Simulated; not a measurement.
Some values are withheld and marked by numbers in brackets.

```json
{"subject": "BN (P6_3mc): from the cell to its phonons", "lattice_ang": [[2.5412, 0.0, 0.0], [-1.2706, 2.2007, 0.0], [0.0, 0.0, 4.2029]], "atoms": [["B", 0.6667, 0.3333, 0.9998], ["B", 0.3333, 0.6667, 0.4998], ["N", 0.6667, 0.3333, 0.6252], ["N", 0.3333, 0.6667, 0.1252]], "method": "DFT PBE+D3(BJ), scalar-relativistic, plane waves, PAW; PAW set soft_1", "program": "unnamed code", "settings_of_one_run": "cutoff 420 eV, 12×12×8 k-mesh, 6×6×4 q-mesh, fixed occupations, PAW set soft 1", "cost": "4 runs, 8 min in all on 4 threads of Intel Xeon Platinum 8375C at 2.90GHz (Ice Lake), shared host (the runs of this entry)", "notes": "The program’s warnings: phonon interpolation lacks quadrupole term. The program warns that the interpolation holds no quadrupole term, so branches close to Γ can be off in this crystal. In the phonons the program treats the change of the C6 weights of the dispersion term with coordination only in part. Averaged over orientations, the strongest Raman line at 532 nm and 300 K is at 1025 cm⁻¹, among the modes without the field; their longitudinal partners can be Raman active too. These are harmonic frequencies at zero temperature: anharmonic shifts, linewidths and thermal expansion are left out.", "results": {"space_group_after_relaxation_within_0p01_a": "P6_3mc", "volume_per_atom": "5.88 Å³", "gap_on_the_k_mesh": "5.19 eV", "highest_optical_mode_at_the_zone_centre_no_lo_to_term": "[1]", "top_of_the_zone_centre_spectrum_with_the_field": "1277 cm⁻¹", "lowest_optical_zone_centre_mode": "473 cm⁻¹", "mean_high_frequency_dielectric_constant": "4.61", "mean_static_dielectric_constant": "6.82", "largest_born_charge_third_of_the_trace": "1.88 e", "lowest_mode_on_the_q_mesh_acoustic_modes_at_gamma_apart": "188 cm⁻¹", "highest_frequency_on_the_path_or_at_a_solved_wavevector": "1277 cm⁻¹", "zero_point_energy_per_atom": "157 meV", "heat_capacity_at_300_k": "8.14 J/(mol atoms K)", "vibrational_entropy_at_300_k": "3.41 J/(mol atoms K)", "debye_temperature_second_moment": "1629 K", "imaginary_modes_on_the_6x6x4_q_mesh": "none"}}
```

Q: Give the missing entries.

[1] highest optical mode at the zone centre (no LO-TO term) (BN (P6_3mc)): 1121 cm⁻¹. Without the field, the optical modes at Γ span 473 to 1121 cm⁻¹.

[Logs are printed without paths, hosts, clocks, repeated set-up lines and the standing remarks that a program may print on its own settings, such as how far it seeks lower states.]

[Hosts, paths, dates, database ids (printed as entryN), source tags and the programs' standing remarks are cut or masked in the printed files.]
